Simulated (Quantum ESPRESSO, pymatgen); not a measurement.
# PbO2 (Plattnerite): relaxed cells against the measured structure

The experiment: a structure determination of PbO2 (Plattnerite) (doi:10.1107/S0567740880008813, 1980; from the Crystallography Open Database) gives coordinates of symmetry P4_2/mnm and, in the standard setting, a = 4.9578 Å, c = 3.3878 Å; the temperature isn't stated. Of 2 other database entries left by a screen for date, conditions and known doubts (one for each paper, copies merged, outliers from papers on other subjects dropped), 2 agree within 0.3 % on the edges; their volumes differ by -0.1 to 0.0 %. The database also has entries of this formula in Pnma, Fm-3m and Pbcn, which weren't examined. The calculations give a static lattice, without the thermal and zero-point expansion that the measured cell holds, so a cell somewhat smaller than measured can be the better one. How near does each level of theory come, and at what cost?

Program: Quantum ESPRESSO 7.5. Level of theory: plane-wave DFT, scalar-relativistic, without spin-orbit coupling; levels PBE, PBEsol, LDA, vdW-DF-cx, rVV10 and PBE-D3(BJ), program as each step says. Results are calculated unless marked as measured.

## Step 1: The starting structure

It takes space group P4_2/mnm (No. 136, tetragonal). Conventional cell: a = 4.958 Å, b = 4.958 Å, c = 3.388 Å, α = 90.00°, β = 90.00°, γ = 90.00°. Nearest to Pb lie 6 O at 2.15 to 2.17 Å. Nearest to O lie 3 Pb at 2.15 to 2.17 Å. Farther neighbours and most contacts between anions are not listed.

## Step 2: PBE, the base run (Quantum ESPRESSO, GBRV 1.5 ultrasoft)

The work starts with PBE at the base settings of this series. The cutoff is 544 eV.

File pw.in:

```
&control
  calculation = 'vc-relax'
  pseudo_dir = './'
  outdir = './tmp'
  disk_io = 'none'
  tstress = .true.
  tprnfor = .true.
  forc_conv_thr = 3.89e-04
  etot_conv_thr = 1.0e-4
  nstep = 60
/
&system
  ibrav = 0
  nat = 6
  ntyp = 2
  ecutwfc = 40
  ecutrho = 240
  occupations = 'smearing'
  smearing = 'fd'
  degauss = 0.00367
/
&electrons
  conv_thr = 3.0e-08
  mixing_beta = 0.4
  electron_maxstep = 120
/
&ions
/
&cell
  press_conv_thr = 0.15
/
ATOMIC_SPECIES
  Pb 207.200 pb_pbe_v1.uspp.F.UPF
  O 15.999 o_pbe_v1.2.uspp.F.UPF
CELL_PARAMETERS angstrom
  4.95770000 0.00000000 0.00000000
  0.00000000 4.95770000 0.00000000
  0.00000000 0.00000000 3.38790000
ATOMIC_POSITIONS crystal
  Pb 0.00000000 0.00000000 0.00000000
  Pb 0.50000000 0.50000000 0.50000000
  O 0.30720000 0.30720000 0.00000000
  O 0.19280000 0.80720000 0.50000000
  O 0.69280000 0.69280000 0.00000000
  O 0.80720000 0.19280000 0.50000000
K_POINTS automatic
  6 6 8 0 0 0
```

Command:

```
> OMP_NUM_THREADS=1 mpirun -n 4 pw.x -nk 4 -in pw.in > pw.x.log
```

What it wrote:

```text
Program PWSCF v.7.5 starts

     This program is part of the open-source Quantum ESPRESSO suite
     for quantum simulation of materials; please cite
         "P. Giannozzi et al., J. Phys.:Condens. Matter 21 395502 (2009);
         "P. Giannozzi et al., J. Phys.:Condens. Matter 29 465901 (2017);
         "P. Giannozzi et al., J. Chem. Phys. 152 154105 (2020);
          URL
     in publications or presentations arising from this work. More details at

     Parallel version (MPI & OpenMP), running on       4 processor cores
     Number of MPI processes:                 4
     Threads/MPI process:                     1

     MPI processes distributed on     1 nodes
     14919 MiB available memory on the printing compute node when the environment starts

     Current dimensions of program PWSCF are:
     Max number of different atomic species (ntypx) = 10
     Max number of k-points (npk) =  40000
     Max angular momentum in pseudopotentials (lmaxx) =  4
     Message from routine setup:
     using ibrav=0 with symmetry is DISCOURAGED, use correct ibrav instead

     K-points division:     npool     =       4
     Subspace diagonalization in iterative solution of the eigenvalue problem:
     a serial algorithm will be used

     G-vector sticks info
     --------------------
     sticks:   dense  smooth     PW     G-vecs:    dense   smooth      PW
     Sum        1685    1109    349                35235    19125    3299

     Using Slab Decomposition

     bravais-lattice index     =            0
     lattice parameter (alat)  =       9.3687  a.u.
     unit-cell volume          =     561.9371 (a.u.)^3
     number of atoms/cell      =            6
     number of atomic types    =            2
     number of electrons       =        52.00
     number of Kohn-Sham states=           31
     kinetic-energy cutoff     =      40.0000  Ry
     charge density cutoff     =     240.0000  Ry
     scf convergence threshold =      3.0E-08
     mixing beta               =       0.4000
     number of iterations used =            8  plain     mixing
     energy convergence thresh.=      1.0E-04
     force convergence thresh. =      3.9E-04
     press convergence thresh. =      1.5E-01
     Exchange-correlation= SLA  PW   PBE  PBE
                           (   1   4   3   4   0   0   0)
     nstep                     =           60

     celldm(1)=   9.368695  celldm(2)=   0.000000  celldm(3)=   0.000000
     celldm(4)=   0.000000  celldm(5)=   0.000000  celldm(6)=   0.000000

     crystal axes: (cart. coord. in units of alat)
               a(1) = (   1.000000   0.000000   0.000000 )
               a(2) = (   0.000000   1.000000   0.000000 )
               a(3) = (   0.000000   0.000000   0.683361 )

     reciprocal axes: (cart. coord. in units 2 pi/alat)
               b(1) = (  1.000000  0.000000  0.000000 )
               b(2) = (  0.000000  1.000000  0.000000 )
               b(3) = (  0.000000  0.000000  1.463355 )

     PseudoPot. # 1 for Pb read from file:
     ./pb_pbe_v1.uspp.F.UPF
     Pseudo is Ultrasoft + core correction, Zval = 14.0
     Generated by new atomic code, or converted to UPF format
     Using radial grid of  899 points,  6 beta functions with:
                l(1) =   0
                l(2) =   0
                l(3) =   1
                l(4) =   1
                l(5) =   2
                l(6) =   2
     Q(r) pseudized with  6 coefficients,  rinner =    1.000   1.000   1.000
                                                       1.000   1.000

     PseudoPot. # 2 for O  read from file:
     ./o_pbe_v1.2.uspp.F.UPF
     Pseudo is Ultrasoft + core correction, Zval =  6.0
     Generated by new atomic code, or converted to UPF format
     Using radial grid of  737 points,  5 beta functions with:
                l(1) =   0
                l(2) =   0
                l(3) =   1
                l(4) =   1
[...]
Q(r) pseudized with  8 coefficients,  rinner =    0.900   0.900   0.900
                                                       0.900   0.900

     atomic species   valence    mass     pseudopotential
     Pb               14.00   207.20000     Pb( 1.00)
     O                 6.00    15.99900     O ( 1.00)

     16 Sym. Ops., with inversion, found ( 8 have fractional translation)

   Cartesian axes

     site n.     atom                  positions (alat units)
         1        Pb     tau(   1) = (   0.0000000   0.0000000   0.0000000  )
         2        Pb     tau(   2) = (   0.5000000   0.5000000   0.3416806  )
         3        O      tau(   3) = (   0.3072000   0.3072000   0.0000000  )
         4        O      tau(   4) = (   0.1928000   0.8072000   0.3416806  )
         5        O      tau(   5) = (   0.6928000   0.6928000   0.0000000  )
         6        O      tau(   6) = (   0.8072000   0.1928000   0.3416806  )

     number of k points=    50  Fermi-Dirac smearing, width (Ry)=  0.0037
     [... k-point list left out ...]

     Dense  grid:    35235 G-vectors     FFT dimensions: (  48,  48,  32)

     Smooth grid:    19125 G-vectors     FFT dimensions: (  40,  40,  30)

     Estimated max dynamical RAM per process >      71.98 MB

     Estimated total dynamical RAM >     262.12 MB

     Check: negative core charge=   -0.000006

[...]
b(2) = (  0.000000  0.977089  0.000000 )
               b(3) = (  0.000000  0.000000  1.442028 )

     PseudoPot. # 1 for Pb read from file:
     ./pb_pbe_v1.uspp.F.UPF
     Pseudo is Ultrasoft + core correction, Zval = 14.0
     Generated by new atomic code, or converted to UPF format
     Using radial grid of  899 points,  6 beta functions with:
[...]
Q(r) pseudized with  6 coefficients,  rinner =    1.000   1.000   1.000
                                                       1.000   1.000

     PseudoPot. # 2 for O  read from file:
     ./o_pbe_v1.2.uspp.F.UPF
     Pseudo is Ultrasoft + core correction, Zval =  6.0
     Generated by new atomic code, or converted to UPF format
     Using radial grid of  737 points,  5 beta functions with:
                l(1) =   0
                l(2) =   0
                l(3) =   1
                l(4) =   1
                l(5) =   2
     Q(r) pseudized with  8 coefficients,  rinner =    0.900   0.900   0.900
                                                       0.900   0.900

     atomic species   valence    mass     pseudopotential
     Pb               14.00   207.20000     Pb( 1.00)
     O                 6.00    15.99900     O ( 1.00)

     16 Sym. Ops., with inversion, found ( 8 have fractional translation)

   Cartesian axes

     site n.     atom                  positions (alat units)
         1        Pb     tau(   1) = (   0.0000000   0.0000000  -0.0000000  )
         2        Pb     tau(   2) = (   0.5117239   0.5117239   0.3467339  )
         3        O      tau(   3) = (   0.3151383   0.3151383   0.0000000  )
         4        O      tau(   4) = (   0.1965856   0.8268622   0.3467339  )
         5        O      tau(   5) = (   0.7083096   0.7083096   0.0000000  )
         6        O      tau(   6) = (   0.8268622   0.1965856   0.3467339  )

     number of k points=    50  Fermi-Dirac smearing, width (Ry)=  0.0037
     [... k-point list left out ...]

     Dense  grid:    37525 G-vectors     FFT dimensions: (  48,  48,  36)

     Smooth grid:    20467 G-vectors     FFT dimensions: (  40,  40,  30)

     Estimated max dynamical RAM per process >      77.14 MB

     Estimated total dynamical RAM >     281.08 MB

     Check: negative core charge=   -0.000006

     Initial potential from superposition of free atoms

     starting charge      51.9953, renormalised to      52.0000

[...]
Starting wfcs are   34 randomized atomic wfcs

[...]
per-process dynamical memory:    49.6 Mb

     Self-consistent Calculation

[...]
c_bands:  1 eigenvalues not converged
[...]
total energy              =    -457.28706555 Ry
[...]
iteration #  8     ecut=    40.00 Ry     beta= 0.40
     Davidson diagonalization with overlap
     ethr =  1.15E-08,  avg # of iterations =  2.5

[...]
total cpu time spent up to now is      165.2 secs

     total energy              =    -457.28706735 Ry
     estimated scf accuracy    <       0.00000010 Ry

     iteration #  9     ecut=    40.00 Ry     beta= 0.40
     Davidson diagonalization with overlap
     ethr =  1.86E-10,  avg # of iterations =  6.1

[...]
total cpu time spent up to now is      168.5 secs

     total energy              =    -457.28706751 Ry
     estimated scf accuracy    <       0.00000004 Ry

     iteration # 10     ecut=    40.00 Ry     beta= 0.40
     Davidson diagonalization with overlap
     ethr =  7.92E-11,  avg # of iterations =  2.1

     negative rho (up, down):  3.365E-02 0.000E+00

     total cpu time spent up to now is      170.3 secs

     total energy              =    -457.28706754 Ry
     estimated scf accuracy    <          9.6E-10 Ry

     iteration # 11     ecut=    40.00 Ry     beta= 0.40
     Davidson diagonalization with overlap
     ethr =  1.85E-12,  avg # of iterations =  8.1

     negative rho (up, down):  3.365E-02 0.000E+00

     total cpu time spent up to now is      173.7 secs

     total energy              =    -457.28706755 Ry
     estimated scf accuracy    <          3.0E-10 Ry

     iteration # 12     ecut=    40.00 Ry     beta= 0.40
     Davidson diagonalization with overlap
     ethr =  5.78E-13,  avg # of iterations =  2.7

     negative rho (up, down):  3.365E-02 0.000E+00

     total cpu time spent up to now is      175.4 secs

     End of self-consistent calculation
     [... eigenvalues left out ...]
     the Fermi energy is     7.6127 ev

!    total energy              =    -457.28706755 Ry
     estimated scf accuracy    <          7.5E-11 Ry
     smearing contrib. (-TS)   =      -0.00036508 Ry
     internal energy E=F+TS    =    -457.28670247 Ry

     The total energy is F=E-TS. E is the sum of the following terms:
     one-electron contribution =    -106.64515218 Ry
     hartree contribution      =      91.92751523 Ry
     xc contribution           =    -156.06318705 Ry
     ewald contribution        =    -286.50587847 Ry

     convergence has been achieved in  12 iterations

     negative rho (up, down):  3.365E-02 0.000E+00

     Forces acting on atoms (cartesian axes, Ry/au):

[...]
atom    2 type  1   force =     0.00000000    0.00000000    0.00000000
     atom    3 type  2   force =    -0.00000955   -0.00000955   -0.00000000
     atom    4 type  2   force =     0.00000955   -0.00000955    0.00000000
     atom    5 type  2   force =     0.00000955    0.00000955   -0.00000000
     atom    6 type  2   force =    -0.00000955    0.00000955   -0.00000000

     Total force =     0.000027     Total SCF correction =     0.000002

     Computing stress (Cartesian axis) and pressure

     negative rho (up, down):  3.365E-02 0.000E+00
          total   stress  (Ry/bohr**3)                   (kbar)     P=        1.23
   0.00000940   0.00000000   0.00000000            1.38        0.00        0.00
   0.00000000   0.00000940   0.00000000            0.00        1.38        0.00
   0.00000000   0.00000000   0.00000620            0.00        0.00        0.91

     Message from routine punch:
     Nothing written, as per user request (disk_io='none')

     [... timings left out ...]
=------------------------------------------------------------------------------=
   JOB DONE.
=------------------------------------------------------------------------------=
```

Wall time 3 min (4 MPI ranks of Arm Neoverse V1, shared host); peak memory 0.44 GiB.

Relaxation path:

```
step  energy less that of the first step (eV)  largest force (eV/Å)  volume (Å³)
   1                                   0.0000                0.0566        83.27
   2                                  -0.1164                0.0546        86.91
   3                                  -0.1252                0.0588        88.12
   4                                  -0.1262                0.0419        88.37
   5                                  -0.1272                0.0056        88.58
   6                                  -0.1276                0.0138        88.57
   7                                  -0.1276                0.0148        88.52
   8                                  -0.1277                0.0090        88.50
   9                                  -0.1277                0.0027        88.50
  10                                  -0.1277                0.0003        88.51
  11                                  -0.1313                0.0003        88.51
```

```
conventional cell, symmetrised  before  after  change
                         a (Å)   4.958  5.074  +2.3 %
                         b (Å)   4.958  5.074  +2.3 %
                         c (Å)   3.388  3.438  +1.5 %
              volume (Å³/atom)   13.88  14.75  +6.3 %
```

The relaxed structure:

```
Pb O
1.0
     5.07395    0.00000    0.00000
     0.00000    5.07395    0.00000
     0.00000    0.00000    3.43800
Pb O
2 4
Direct
  0.00000 0.00000 0.00000
  0.50000 0.50000 0.50000
  0.30792 0.30792 0.00000
  0.19208 0.80792 0.50000
  0.69208 0.69208 0.00000
  0.80792 0.19208 0.50000
```

Quantum ESPRESSO ends a cell relaxation with one calculation on a basis chosen anew, whose energy isn't comparable with those of the walk. The program keeps the symmetry of the start, so no distortion to lower symmetry was tested.

Conventional cell: a = 5.0739 Å (+2.34 %), c = 3.4380 Å (+1.48 %); volume 14.752 Å³ an atom.

PBE: volume error +6.3 %.

## Step 3: PBEsol

PBEsol weakens the gradient correction of PBE to suit densely packed solids, so it should fall between LDA and PBE.

Changes to pw.in since step 2:

```diff
@@ -32,4 +32,4 @@
 ATOMIC_SPECIES
-  Pb 207.200 pb_pbe_v1.uspp.F.UPF
-  O 15.999 o_pbe_v1.2.uspp.F.UPF
+  Pb 207.200 pb_pbesol_v1.uspp.F.UPF
+  O 15.999 o_pbesol_v1.2.uspp.F.UPF
 CELL_PARAMETERS angstrom
```

What it wrote:

```text
[banner, memory and clock lines left out]
Program PWSCF v.7.5 starts

          URL

     Message from routine setup:
     using ibrav=0 with symmetry is DISCOURAGED, use correct ibrav instead

     G-vector sticks info

     bravais-lattice index     =            0
     lattice parameter (alat)  =       9.3687  a.u.
     unit-cell volume          =     561.9371 (a.u.)^3
     number of atoms/cell      =            6
[...]
Computing stress (Cartesian axis) and pressure

     negative rho (up, down):  3.337E-02 0.000E+00
          total   stress  (Ry/bohr**3)                   (kbar)     P=        0.25
[...]
0.00000000   0.00000177   0.00000000            0.00        0.26        0.00
   0.00000000   0.00000000   0.00000150            0.00        0.00        0.22

     Message from routine punch:
     Nothing written, as per user request (disk_io='none')

     [... timings left out ...]
[key lines of the parts left out:]
!    total energy              =    -456.49295351 Ry
the Fermi energy is     8.0863 ev
convergence has been achieved in  11 iterations
```

Elapsed: 2.4 min, on 4 MPI ranks; peak memory 0.42 GiB; 9.5 min of CPU time.

Conventional cell: a = 4.9936 Å (+0.72 %), c = 3.4048 Å (+0.50 %); volume 14.150 Å³ an atom.

PBEsol: volume error +2.0 %, against +6.3 % for PBE; the edges move by 1.58 % at most.

## Step 4: LDA

LDA binds too strongly as a rule, so it should give a small cell.

Changes to pw.in since step 3:

```diff
@@ -32,4 +32,4 @@
 ATOMIC_SPECIES
-  Pb 207.200 pb_pbesol_v1.uspp.F.UPF
-  O 15.999 o_pbesol_v1.2.uspp.F.UPF
+  Pb 207.200 pb_lda_v1.uspp.F.UPF
+  O 15.999 o_lda_v1.2.uspp.F.UPF
 CELL_PARAMETERS angstrom
```

What it wrote:

```text
[banner, memory and clock lines left out]
Program PWSCF v.7.5 starts

          URL

     Message from routine setup:
     using ibrav=0 with symmetry is DISCOURAGED, use correct ibrav instead

     G-vector sticks info

     bravais-lattice index     =            0
     lattice parameter (alat)  =       9.3687  a.u.
     unit-cell volume          =     561.9371 (a.u.)^3
     number of atoms/cell      =            6
[...]
Computing stress (Cartesian axis) and pressure

     negative rho (up, down):  3.414E-02 0.000E+00
          total   stress  (Ry/bohr**3)                   (kbar)     P=       -0.03
[...]
0.00000000  -0.00000032   0.00000000            0.00       -0.05        0.00
   0.00000000   0.00000000  -0.00000003            0.00        0.00       -0.00

     Message from routine punch:
     Nothing written, as per user request (disk_io='none')

     [... timings left out ...]
[key lines of the parts left out:]
!    total energy              =    -457.00397265 Ry
the Fermi energy is     8.2936 ev
convergence has been achieved in  10 iterations
```

It took 2.1 min on 4 MPI ranks; peak memory 0.42 GiB; 8.6 min of CPU time.

Conventional cell: a = 4.9345 Å (-0.47 %), c = 3.3861 Å (-0.05 %); volume 13.742 Å³ an atom.

LDA: volume error -1.0 %, against +6.3 % for PBE; the edges move by 2.75 % at most.

## Step 5: vdW-DF-cx

vdW-DF-cx is a nonlocal functional that holds dispersion in the density itself; it runs on the PBE potentials.

Changes to pw.in since step 4:

```diff
@@ -20,2 +20,3 @@
   degauss = 0.00367
+  input_dft = 'vdw-df-cx'
 /
@@ -32,4 +33,4 @@
 ATOMIC_SPECIES
-  Pb 207.200 pb_lda_v1.uspp.F.UPF
-  O 15.999 o_lda_v1.2.uspp.F.UPF
+  Pb 207.200 pb_pbe_v1.uspp.F.UPF
+  O 15.999 o_pbe_v1.2.uspp.F.UPF
 CELL_PARAMETERS angstrom
```

What it wrote:

```text
[banner, memory and clock lines left out]
Program PWSCF v.7.5 starts

          URL

     IMPORTANT: XC functional enforced from input :
     Exchange-correlation= VDW-DF-CX
                           (   1   4  27   0   1   0   0)
     Any further DFT definition will be discarded
     Please, verify this is what you really want

     Message from routine setup:
     using ibrav=0 with symmetry is DISCOURAGED, use correct ibrav instead

[...]
0.00000000   0.00000000   0.00000179            0.00        0.00        0.26

     Message from routine punch:
     Nothing written, as per user request (disk_io='none')

     [... timings left out ...]
Note: The following floating-point exceptions are signalling: IEEE_UNDERFLOW_FLAG
Note: The following floating-point exceptions are signalling: IEEE_UNDERFLOW_FLAG
Note: The following floating-point exceptions are signalling: IEEE_UNDERFLOW_FLAG
Note: The following floating-point exceptions are signalling: IEEE_UNDERFLOW_FLAG
[key lines of the parts left out:]
!    total energy              =    -456.38272830 Ry
the Fermi energy is     7.9543 ev
convergence has been achieved in  11 iterations
```

Elapsed: 2.4 min, on 4 MPI ranks; peak memory 0.54 GiB.

Conventional cell: a = 4.9983 Å (+0.82 %), c = 3.4261 Å (+1.13 %); volume 14.266 Å³ an atom.

vdW-DF-cx: volume error +2.8 %, against +6.3 % for PBE; the edges move by 1.49 % at most.

(Continued in part 2 of 2.)

[Logs are printed without paths, hosts, clocks, repeated set-up lines and the standing remarks that a program may print on its own settings, such as how far it seeks lower states.]

[Hosts, paths, dates, database ids (printed as entryN), source tags and the programs' standing remarks are cut or masked in the printed files.]

[Quantum ESPRESSO's closing line is left out.]
